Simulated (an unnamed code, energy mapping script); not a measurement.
## CrSBr monolayer: exchange couplings from total energies

How strongly do the moments of CrSBr monolayer couple under PBE+U (3.5 eV)? The plan is to run several orders and fit a Heisenberg model.

Calculated with the unnamed code; PBE with U = 3.5 eV on Cr d, ortho-atomic projectors; plane waves, U on orthogonalised atomic orbitals unless named otherwise, collinear spin, no spin–orbit coupling.

**1. Set-up**

The cell holds 6 atoms: 2 Cr, 2 S and 2 Br. Its edges and angles: a = 3.540 Å, b = 4.755 Å, c = 20.608 Å, α = 90.0°, β = 90.0°, γ = 90.0°. It derives from CrSBr. one layer cut from the bulk crystal, unrelaxed, 15 A of vacuum. Vacuum lies along c.

The cell comes from a database of computed structures, and need not be the one that the compound takes in experiment.

The U corrects the self-interaction that lets semilocal functionals spread d and f electrons too far. Its value here is typed, not computed.

**2. Probe run**

One run in the crystal's own cell, under PBE with U = 3.15 eV on Cr d, ortho-atomic projectors, shows which elements keep a moment. Transition or f elements with 0.3 μB or more enter the spin model; moments induced on other atoms do not.

The input, input.yaml:

```yaml
crystal:
  lattice:
    - [3.540456, 0.0, 0.0]
    - [0.0, 4.755472, 0.0]
    - [0.0, 0.0, 20.607928]
  atoms:
    - { symbol: Cr, position: [0.5, 0.0, 0.45061], spin: 3.0 }
    - { symbol: S, position: [0.5, 0.5, 0.471284] }
    - { symbol: S, position: [0.0, 0.0, 0.528716] }
    - { symbol: Br, position: [0.0, 0.0, 0.363938] }
    - { symbol: Cr, position: [0.0, 0.5, 0.54939], spin: 3.0 }
    - { symbol: Br, position: [0.5, 0.5, 0.636062] }
magnetization:
  spin_polarized: true
kpoints:
  mp_grid: { grid: [7, 6, 1] }
hamiltonian:
  xc: pbe
  hubbard:
    sites: [{ species: Cr, l: d, u_eff: 3.15 }]
    projectors: ortho-atomic
scf:
  occupations: { method: fermi_dirac, width: 0.05 }
output:
  eigenvalues: true
```

Started as:

```
$ dft run input.yaml --threads 4 --pin off --max-ram 8192MiB --backend cpu --events-out ev --progress --plain --runs-dir out
```

Numbers of over 12 decimals in the logs are rounded to 6 here.

Output:

```text
Engine: dft, aarch64-unknown-linux-gnu
Pseudopotentials: kind: paw
Pseudopotential: Cr, paw, valence charge 14, recommended cutoff 420 eV (normal), Cr.paw
Pseudopotential: S, paw, valence charge 6, recommended cutoff 420 eV (normal), S.paw
Pseudopotential: Br, paw, valence charge 7, recommended cutoff 420 eV (normal), Br.paw
Functional definition: PBE
  parameter kappa = 0.804
  parameter beta = 0.066725
  exchange = pbe_x(kappa = kappa, mu = beta*pi^2/3)
  correlation = pbe_c(beta = beta)
Crystal: 6 atoms, lattice volume = 346.966 Å³
Basis set: ecut = 420 eV, 6737 PW (Γ)
Bands: 36, of which v1, the nominal top of the filled ones, is band 27 counted from 1 (26 counted from 0)
Symmetry: 8 space group operations
Space group: Pmmn (ITA 59), of the structure as read, at distance tolerance 7.0e-5 Å
Magnetic group: BNS 59.405 (UNI 503), of the structure as read, at distance tolerance 7.0e-5 Å
k-points: 16 of 42
Non-local potential: Cr, projectors of the file, l = 0: 3, l = 1: 2, l = 2: 3, l = 3: 1
Non-local potential: S, projectors of the file, l = 0: 2, l = 1: 2, l = 2: 2
Non-local potential: Br, projectors of the file, l = 0: 2, l = 1: 2, l = 2: 2
PAW form: soft (Blöchl's): semilocal exchange-correlation on the pseudo side does not see the compensation charge
PAW one-centre angular grid: Cr, 590 points (default); XC on 64 Gauss nodes
PAW one-centre angular grid: S, 110 points (default); XC on 64 Gauss nodes
PAW one-centre angular grid: Br, 110 points (default); XC on 64 Gauss nodes
Initial density: superposition of atomic densities (neutral atoms: chi_scale 0, normalization atom)
Starting moments: Σ|m| = 6 μB on 2 of 6 sites
Initial wavefunctions: pseudopotential atomic-orbital guess
Functional: x = pbe(κ = 0.804, μ = 0.219515), c = pbe(β = 0.066725)
SCF iter   1: F=—  HF=-14128.926354 eV  |F-HF|=—  |Δ(HF+E_count)|=         —  Δρ=4.56e-2 (↑4.56e-2 ↓2.64e-2)  dr2=2.00e1  dr2_m=8.24e-1  M=6.000 μB ∫|m|=6.583 μB  β_m=0.30  ethr=3.10e-3  ⟨swp⟩=10.4  Hψ=6542  notcnv=0
preconditioner: auto → Resta (q_TF=auto, 2.001 Å⁻¹)  ε∞=2.6  [insulator: Δε(μ)=0.168 eV  Ē_g=9.603 eV  σ=0.050 eV  W_gap=0.67  n_scr=44 (ndim 8)  ℏωp=12.3 eV  f_vac=0.597  D(μ)=0.39/eV (n_scr^D=2)  ε∞_Penn≈2.6  vacuum switching on, ρ_ref=6.7e-3 e/Å³]
spin=Collinear: Resta preconditioning applied to the charge; magnetization (m = ρ↑ − ρ↓) channel mixes plain (no charge-response kernel on spin).
SCF iter   2: F=—  HF=-14126.100373 eV  |F-HF|=—  |Δ(HF+E_count)|=    2.83e0  Δρ=1.45e-2 (↑1.45e-2 ↓1.21e-2)  dr2=6.81e-1  dr2_m=3.49e-1  M=6.000 μB ∫|m|=7.495 μB  β_m=1.00  ethr=3.10e-3  ⟨swp⟩=3.5  Hψ=3062  notcnv=0  defer=38
[...]
SCF iter  14: F=—  HF=-14126.899204 eV  |F-HF|=—  |Δ(HF+E_count)|=   6.59e-7  Δρ=8.34e-6 (↑8.34e-6 ↓6.29e-6)  dr2=3.45e-7  dr2_m=1.00e-7  M=6.000 μB ∫|m|=7.407 μB  β_m=0.83  ethr=5.11e-9  ⟨swp⟩=2.1  Hψ=1697  notcnv=0  defer=50
iter 15 met the thresholds in force, and the SCF goes on: an eigenvalue changes by 0.73 meV, over its tolerance of 0.50 meV (output.eigenvalues, Limitations)
SCF iter  15: F=-14126.899204 eV  HF=-14126.899204 eV  |F-HF|=8.25e-9  |Δ(HF+E_count)|=   2.51e-7  Δρ=2.50e-6 (↑2.50e-6 ↓8.78e-7)  dr2=2.37e-8  dr2_m=6.40e-9  M=6.000 μB ∫|m|=7.407 μB  β_m=0.92  ethr=1.85e-10  ⟨swp⟩=11.2  Hψ=4196  notcnv=0
SCF iter  16: F=-14126.899204 eV  HF=-14126.899204 eV  |F-HF|=9.64e-11  |Δ(HF+E_count)|=   1.51e-8  Δρ=3.94e-7 (↑3.94e-7 ↓2.59e-7)  dr2=7.87e-10  dr2_m=2.36e-10  M=6.000 μB ∫|m|=7.407 μB  ethr=4.38e-11  ⟨swp⟩=1.0  Hψ=3040  notcnv=0
SCF 1 converged in 16 iterations: F = -14126.899204 eV  dr2 = 7.87e-10
[...]
SCF converged after 16 iterations
an eigenvalue changed by more than its tolerance at an iteration that met the thresholds in force, so the SCF went on 1 time: the last check found none over its tolerance
Magnetization: 6.0000 μB (30.0000 up, 24.0000 down)
Absolute magnetization: 7.4034 μB (∫|ρ↑−ρ↓|, with the PAW one-centre terms)
Spin contamination: 0.2831 ħ² per cell (⟨S²⟩ above its minimum at these occupations)
Per-site moments (μB) at R_I (Å): [(2.914196, 0.986947), (-0.206293, 0.986947), (-0.206293, 0.986947), (-0.056705, 1.037334), (2.914196, 0.986947), (-0.056705, 1.037334)]
Free energy (F): -14126.899204 eV
Harris-Foulkes:  -14126.899204 eV  (|F-HF|=9.64e-11)
Internal energy: -14126.899153 eV  (E = F + TS)
E sigma→0 (E₀):  -14126.899179 eV
Entropy (-TS):   -0.000051 eV (-0.008 meV/atom)
Fermi energy:    -1.424010 eV
--- Per-component energies (eV) ---
  E_band       = -1067.272525
  E_kinetic    = 1162.421317
  E_local      = -32511.356678  (includes V_loc(G=0)·N_el)
  E_nonlocal   = 361.039304
  E_hartree    = 15589.627066
  E_xc         = -1000.096250
  E_vxc        = -734.844242  (∫ρ·V_xc dr)
  E_hubbard    = 3.479006  (on-site DFT+U / exact-exchange correction)
  E_vhub       = -7.785119  (the Hubbard potential's part of the band-sum identity)
  E_paw        = -8088.038748  (= ΣΔE_a)
  E_vpaw       = -515.997919  (= ΣTr[D̂ρ^β])
  E_aug_tail   = 0.000751  (compensation charges beyond the density's cutoff)
  E_ewald      = 10356.025078
  E_smearing   = -0.000051  (= −TS)
  E_closure    = 0.000000  (closes the sum)
  Σ components = -14126.899204   (vs F -14126.899204, Δ=0.00e0)
--- Band table (eV; the first three rows and the last of 32) ---
  k-point 0 ↑: bands = [... 23 lower, -3.7089, -3.2875, -3.0758, -2.5989, -1.9647, -1.9247, -1.7719, -1.0130, ... 5 higher]
  k-point 1 ↑: bands = [... 23 lower, -3.7261, -3.2434, -3.1271, -2.6367, -2.5053, -2.0667, -1.9519, -0.5960, ... 5 higher]
  k-point 2 ↑: bands = [... 23 lower, -3.7560, -2.9192, -2.8051, -2.7870, -2.7499, -2.1604, -2.0766, 0.1967, ... 5 higher]
  k-point 15 ↓: bands = [... 23 lower, -2.9690, 1.5843, 1.5843, 2.0354, 2.0354, 2.2206, 2.2206, 2.6599, ... 5 higher]
Occupation matrices written to <dir>
```

It took 9.1 s on 4 threads of Arm Neoverse V2, shared host; peak memory 0.97 GiB; 35 s of CPU time.

Reading the cycles: dr2 is the Hartree energy of the density residual (eV), the measure of convergence; HF is the Harris–Foulkes estimate of the energy, which meets the free energy F at convergence.

Spin moment in the sphere by atom:

| atom | spin moment in the sphere (μB) |
| --- | --- |
| Cr1 | 2.91 |
| S2 | -0.21 |
| S3 | -0.21 |
| Br4 | -0.06 |
| Cr5 | 2.91 |
| Br6 | -0.06 |

The run ends ferromagnetic; Cr carries the moments.

**3. One set of occupation matrices for all orders**

A corrected shell can settle in several orbital fillings. One parallel run, with an occupation width a fifth wider than the orders use, therefore is to supply the occupation matrices. All orders start from them.

input.yaml: that of step 2 with these lines changed.

```diff
@@ -19,6 +19,6 @@
   hubbard:
-    sites: [{ species: Cr, l: d, u_eff: 3.15 }]
+    sites: [{ species: Cr, l: d, u_eff: 3.5 }]
     projectors: ortho-atomic
 scf:
-  occupations: { method: fermi_dirac, width: 0.05 }
+  occupations: { method: fermi_dirac, width: 0.06 }
 output:
```

Output:

```text
[...]
Crystal: 6 atoms, lattice volume = 346.966 Å³
Basis set: ecut = 420 eV, 6737 PW (Γ)
Bands: 36, of which v1, the nominal top of the filled ones, is band 27 counted from 1 (26 counted from 0)
Symmetry: 8 space group operations
[...]
k-points: 16 of 42
[...]
Starting moments: Σ|m| = 6 μB on 2 of 6 sites
[...]
SCF iter   1: F=—  HF=-14128.395685 eV  |F-HF|=—  |Δ(HF+E_count)|=         —  Δρ=4.49e-2 (↑4.49e-2 ↓2.67e-2)  dr2=1.98e1  dr2_m=7.93e-1  M=6.000 μB ∫|m|=6.639 μB  β_m=1.00  ethr=3.10e-3  ⟨swp⟩=10.3  Hψ=6504  notcnv=0
[...]
SCF iter  12: F=-14126.515372 eV  HF=-14126.515372 eV  |F-HF|=3.67e-9  |Δ(HF+E_count)|=   1.24e-7  Δρ=1.20e-6 (↑1.20e-6 ↓1.07e-6)  dr2=1.28e-8  dr2_m=1.53e-9  M=6.000 μB ∫|m|=7.512 μB  ethr=1.85e-10  ⟨swp⟩=10.2  Hψ=4334  notcnv=0
SCF 1 converged in 12 iterations: F = -14126.515372 eV  dr2 = 1.28e-8
[...]
SCF converged after 12 iterations
Magnetization: 6.0000 μB (30.0000 up, 24.0000 down)
Absolute magnetization: 7.5082 μB (∫|ρ↑−ρ↓|, with the PAW one-centre terms)
[...]
Per-site moments (μB) at R_I (Å): [(2.939733, 0.986947), (-0.220461, 0.986947), (-0.220461, 0.986947), (-0.064611, 1.037334), (2.939733, 0.986947), (-0.064611, 1.037334)]
Free energy (F): -14126.515372 eV
[...]
Internal energy: -14126.515126 eV  (E = F + TS)
E sigma→0 (E₀):  -14126.515249 eV
Entropy (-TS):   -0.000246 eV (-0.041 meV/atom)
Fermi energy:    -1.449215 eV
[...]
--- Band table (eV; the first three rows and the last of 32) ---
  k-point 0 ↑: bands = [... 23 lower, -3.7303, -3.2881, -3.1214, -2.6108, -2.0123, -1.9245, -1.7768, -1.0482, ... 5 higher]
  k-point 1 ↑: bands = [... 23 lower, -3.7721, -3.2962, -3.1404, -2.6781, -2.5211, -2.0827, -1.9569, -0.6349, ... 5 higher]
  k-point 2 ↑: bands = [... 23 lower, -3.8420, -2.9916, -2.8488, -2.8069, -2.7763, -2.1665, -2.0925, 0.1649, ... 5 higher]
  k-point 15 ↓: bands = [... 23 lower, -2.9643, 1.7148, 1.7148, 2.1601, 2.1601, 2.3470, 2.3470, 2.7468, ... 5 higher]
Occupation matrices written to <dir>
```

The job ended after 7 s (4 threads; peak memory 0.96 GiB; 26 s of CPU time).

Read from the output:

```yaml
final_state: ferromagnetic
electrons_in_the_corrected_shells: 4.672, 4.672 e
largest_moment: 2.94 μB
```

**4. Parallel start in cell A (12 atoms)**

Each cell gets its own parallel run on the same mesh, so that most of the mesh error cancels in the differences.

The input, input.yaml:

```yaml
crystal:
  lattice:
    - [3.540456, 4.755472, 0.0]
    - [0.0, 9.510944, 0.0]
    - [0.0, 0.0, 20.607928]
  atoms:
    - { symbol: Cr, position: [0.5, 0.75, 0.45061], spin: 3.0 }
    - { symbol: Cr, position: [0.5, 0.25, 0.45061], spin: 3.0 }
    - { symbol: S, position: [0.5, 0.0, 0.471284] }
    - { symbol: S, position: [0.5, 0.5, 0.471284] }
    - { symbol: S, position: [0.0, 0.0, 0.528716] }
    - { symbol: S, position: [0.0, 0.5, 0.528716] }
    - { symbol: Br, position: [0.0, 0.0, 0.363938] }
    - { symbol: Br, position: [0.0, 0.5, 0.363938] }
    - { symbol: Cr, position: [0.0, 0.25, 0.54939], spin: 3.0 }
    - { symbol: Cr, position: [0.0, 0.75, 0.54939], spin: 3.0 }
    - { symbol: Br, position: [0.5, 0.0, 0.636062] }
    - { symbol: Br, position: [0.5, 0.5, 0.636062] }
magnetization:
  spin_polarized: true
kpoints:
  mp_grid: { grid: [7, 7, 1] }
hamiltonian:
  xc: pbe
  hubbard:
    sites:
      - { species: Cr, l: d, u_eff: 3.5 }
      - { site: 0, l: d, u_eff: 3.5, starting_ns: [{ spin: up, occupation_matrix: cr1_major }, { spin: down, occupation_matrix: cr1_minor }] }
      - { site: 1, l: d, u_eff: 3.5, starting_ns: [{ spin: up, occupation_matrix: cr1_major }, { spin: down, occupation_matrix: cr1_minor }] }
      - { site: 8, l: d, u_eff: 3.5, starting_ns: [{ spin: up, occupation_matrix: cr5_major }, { spin: down, occupation_matrix: cr5_minor }] }
      - { site: 9, l: d, u_eff: 3.5, starting_ns: [{ spin: up, occupation_matrix: cr5_major }, { spin: down, occupation_matrix: cr5_minor }] }
    projectors: ortho-atomic
    occupation_matrices:
      cr1_major:
        matrix:
          - [0.862, 0.0, 0.0, -0.213, 0.0]
          - [0.0, 0.535, 0.0, 0.0, 0.0]
          - [0.0, 0.0, 0.981, 0.0, 0.0]
          - [-0.213, 0.0, 0.0, 0.623, 0.0]
          - [0.0, 0.0, 0.0, 0.0, 0.988]
      cr1_minor:
        matrix:
          - [0.103, 0.0, 0.0, 0.078, 0.0]
          - [0.0, 0.256, 0.0, 0.0, 0.0]
          - [0.0, 0.0, 0.061, 0.0, 0.0]
          - [0.078, 0.0, 0.0, 0.203, 0.0]
          - [0.0, 0.0, 0.0, 0.0, 0.061]
      cr5_major:
        matrix:
          - [0.862, 0.0, 0.0, -0.213, 0.0]
          - [0.0, 0.535, 0.0, 0.0, 0.0]
          - [0.0, 0.0, 0.981, 0.0, 0.0]
          - [-0.213, 0.0, 0.0, 0.623, 0.0]
          - [0.0, 0.0, 0.0, 0.0, 0.988]
      cr5_minor:
        matrix:
          - [0.103, 0.0, 0.0, 0.078, 0.0]
          - [0.0, 0.256, 0.0, 0.0, 0.0]
          - [0.0, 0.0, 0.061, 0.0, 0.0]
          - [0.078, 0.0, 0.0, 0.203, 0.0]
          - [0.0, 0.0, 0.0, 0.0, 0.061]
scf:
  occupations: { method: fermi_dirac, width: 0.05 }
output:
  eigenvalues: true
  write_density: true
  write_potential: true
  elf: true
  volumetric_format: npy
```

Output:

```text
[...]
Crystal: 12 atoms, lattice volume = 693.932 Å³
Basis set: ecut = 420 eV, 13557 PW (Γ)
Bands: 72, of which v1, the nominal top of the filled ones, is band 54 counted from 1 (53 counted from 0)
Symmetry: 16 space group operations
[...]
k-points: 16 of 49
[...]
Starting moments: Σ|m| = 12 μB on 4 of 12 sites
[...]
SCF iter   1: F=—  HF=-28260.218995 eV  |F-HF|=—  |Δ(HF+E_count)|=         —  Δρ=4.95e-2 (↑4.95e-2 ↓2.68e-2)  dr2=4.50e1  dr2_m=2.00e0  M=12.000 μB ∫|m|=12.759 μB  β_m=0.30  ethr=3.10e-3  ⟨swp⟩=11.8  Hψ=12236  notcnv=0
[...]
SCF iter  14: F=-28253.041370 eV  HF=-28253.041370 eV  |F-HF|=3.24e-8  |Δ(HF+E_count)|=   4.76e-7  Δρ=2.21e-6 (↑1.22e-6 ↓2.21e-6)  dr2=6.80e-8  dr2_m=1.12e-8  M=12.000 μB ∫|m|=15.044 μB  ethr=9.26e-11  ⟨swp⟩=13.7  Hψ=11677  notcnv=0
SCF 1 converged in 14 iterations: F = -28253.041370 eV  dr2 = 6.80e-8
[...]
WARN: The output density's exchange-correlation potential varies sharply where the density is thin. Do not read a vacuum level from v_tot or v_xc, or from such a field of the output density. On a cell that repeats whose density bears no net charge and no dipole along the vacuum's axis use v_es (v_loc + v_h of the components); under efield.dipole_correction with no amplitude use v_es + v_field, which holds any externa [...]
SCF converged after 14 iterations
Magnetization: 12.0000 μB (60.0000 up, 48.0000 down)
Absolute magnetization: 15.0368 μB (∫|ρ↑−ρ↓|, with the PAW one-centre terms)
[...]
Per-site moments (μB) at R_I (Å): [(2.942525, 0.986947), (2.942525, 0.986947), (-0.222577, 0.986947), (-0.222577, 0.986947), (-0.222577, 0.986947), (-0.222577, 0.986947), (-0.065074, 1.037334), (-0.065074, 1.037334), (2.942525, 0.986947), (2.942525, 0.986947), (-0.065074, 1.037334), (-0.065074, 1.037334)]
Free energy (F): -28253.041370 eV
[...]
Internal energy: -28253.041302 eV  (E = F + TS)
E sigma→0 (E₀):  -28253.041336 eV
Entropy (-TS):   -0.000068 eV (-0.006 meV/atom)
Fermi energy:    -1.452073 eV
[...]
--- Specified on-site occupations, and those of the state reported ---
  electrons in the specified blocks: 18.6920 specified, 18.6929 found
  site 8 (l=d) ↑: largest change of an orbital's occupation 0.0030; electrons 3.9890 specified, 3.9911 found; spectral distance 0.0031
[...]
site 8 (l=d) ↓: largest change of an orbital's occupation 0.0011; electrons 0.6840 specified, 0.6821 found; spectral distance 0.0013
[...]
--- Band table (eV; the first three rows and the last of 32) ---
  k-point 0 ↑: bands = [... 50 lower, -3.5055, -3.5055, -3.2881, -3.1194, -2.6666, -2.6666, -2.6122, -2.0100, ... 14 higher]
  k-point 1 ↑: bands = [... 50 lower, -3.3071, -3.2859, -3.2344, -3.1955, -2.6744, -2.6699, -2.5441, -2.0697, ... 14 higher]
  k-point 2 ↑: bands = [... 50 lower, -3.3626, -3.2833, -2.9472, -2.8823, -2.6857, -2.6529, -2.5551, -2.4243, ... 14 higher]
  k-point 15 ↓: bands = [... 50 lower, 1.2290, 1.3294, 1.6484, 1.6484, 1.8344, 1.8998, 2.1595, 2.2411, ... 14 higher]
Occupation matrices written to <dir>
```

Wall time 44 s (4 threads); peak memory 3 GiB.

Spin moment in the sphere by atom:

| atom | spin moment in the sphere (μB) |
| --- | --- |
| Cr1 | 2.94 |
| Cr2 | 2.94 |
| S3 | -0.22 |
| S4 | -0.22 |
| S5 | -0.22 |
| S6 | -0.22 |
| Br7 | -0.07 |
| Br8 | -0.07 |
| Cr9 | 2.94 |
| Cr10 | 2.94 |
| Br11 | -0.07 |
| Br12 | -0.07 |

The run ends ferromagnetic.

Spin density in the cb plane at fractional x = 0.000, with atoms of S and Br and Cr within 0.2 Å of it.

Ten even steps from '0' (-0.1 e/Å³) to '9' (3.9 e/Å³), each cell a mean:
```
00000000000000000000000000000000000000000000
00000000000000000000000000000000000000000000
00000000000000000000000000000000000000000000
00000000000000000000000000000000000000000000
00000000000000000000012320000000000000000000
00000000000000000000028941000000000000000000
00000000000000000000025630000000000000000000
00000000000000000000001110000000000000000000
00000000000000000000000000000000000000000000
00000000000000000000000000000000000000000000
00000000000000000000000000000000000000000000
00000000000000000000000000000000000000000000
00000000000000000000000000000000000000000000
00000000000000000000000000000000000000000000
00000000000000000000000000000000000000000000
00000000000000000000000000000000000000000000
00000000000000000000012320000000000000000000
00000000000000000000028941000000000000000000
00000000000000000000025630000000000000000000
00000000000000000000001110000000000000000000
00000000000000000000000000000000000000000000
00000000000000000000000000000000000000000000
00000000000000000000000000000000000000000000
00000000000000000000000000000000000000000000
```
Columns run along c (16.0 Å, from fractional 0.15 to 0.93 of the cell), rows up along b (9.5 Å). Atoms in or near the plane, at fractional coordinates: S at (0.53, 0.00), S at (0.53, 0.50), Br at (0.36, 0.00), Br at (0.36, 0.50), Cr at (0.55, 0.25), Cr at (0.55, 0.75).

ELF in the cb plane at fractional x = 0.000, with atoms of S and Br and Cr within 0.2 Å of it. It is the smooth field of the valence electrons, not physical close to the nuclei.

Values, 13 rows by 16 columns, each cell a mean:
```
0.00 0.01 0.22 0.79 0.54 0.65 0.28 0.64 0.77 0.38 0.01 0.00 0.00 0.00 0.00 0.00
0.00 0.01 0.12 0.61 0.81 0.41 0.07 0.37 0.45 0.13 0.02 0.01 0.00 0.00 0.00 0.00
0.00 0.00 0.01 0.12 0.21 0.04 0.06 0.24 0.63 0.18 0.05 0.01 0.00 0.00 0.00 0.00
0.00 0.00 0.00 0.05 0.09 0.02 0.06 0.29 0.77 0.21 0.05 0.01 0.00 0.00 0.00 0.00
0.00 0.00 0.09 0.52 0.72 0.30 0.05 0.26 0.33 0.11 0.03 0.01 0.00 0.00 0.00 0.00
0.00 0.01 0.21 0.77 0.71 0.65 0.23 0.67 0.81 0.32 0.01 0.00 0.00 0.00 0.00 0.00
0.00 0.01 0.24 0.80 0.21 0.62 0.35 0.53 0.61 0.45 0.01 0.00 0.00 0.00 0.00 0.00
0.00 0.01 0.18 0.73 0.84 0.60 0.16 0.63 0.77 0.24 0.01 0.00 0.00 0.00 0.00 0.00
0.00 0.00 0.06 0.38 0.56 0.18 0.04 0.19 0.33 0.12 0.04 0.01 0.00 0.00 0.00 0.00
0.00 0.00 0.00 0.01 0.02 0.01 0.07 0.32 0.85 0.22 0.06 0.01 0.00 0.00 0.00 0.00
0.00 0.00 0.03 0.25 0.39 0.10 0.05 0.20 0.44 0.14 0.04 0.01 0.00 0.00 0.00 0.00
0.00 0.01 0.16 0.69 0.86 0.52 0.11 0.53 0.64 0.18 0.02 0.00 0.00 0.00 0.00 0.00
0.00 0.01 0.24 0.80 0.34 0.64 0.33 0.57 0.67 0.43 0.01 0.00 0.00 0.00 0.00 0.00
```
Columns run along c (16.0 Å, from fractional 0.15 to 0.93 of the cell), rows up along b (9.5 Å). Atoms in or near the plane, at fractional coordinates: S at (0.53, 0.00), S at (0.53, 0.50), Br at (0.36, 0.00), Br at (0.36, 0.50), Cr at (0.55, 0.25), Cr at (0.55, 0.75).

[end of part 1 of 3]

[Logs and program files are shortened in this print: banners, set-up blocks, solver, clock and traceback lines can be left out without a mark of their own.]

[Logs are printed without paths, hosts, clocks, repeated set-up lines and the standing remarks that a program may print on its own settings, such as how far it seeks lower states.]

[Hosts, paths, dates, database ids (printed as entryN), source tags and the programs' standing remarks are cut or masked in the printed files.]

[Where a cell is said to come from a database of computed structures, the database is the Materials Project.]
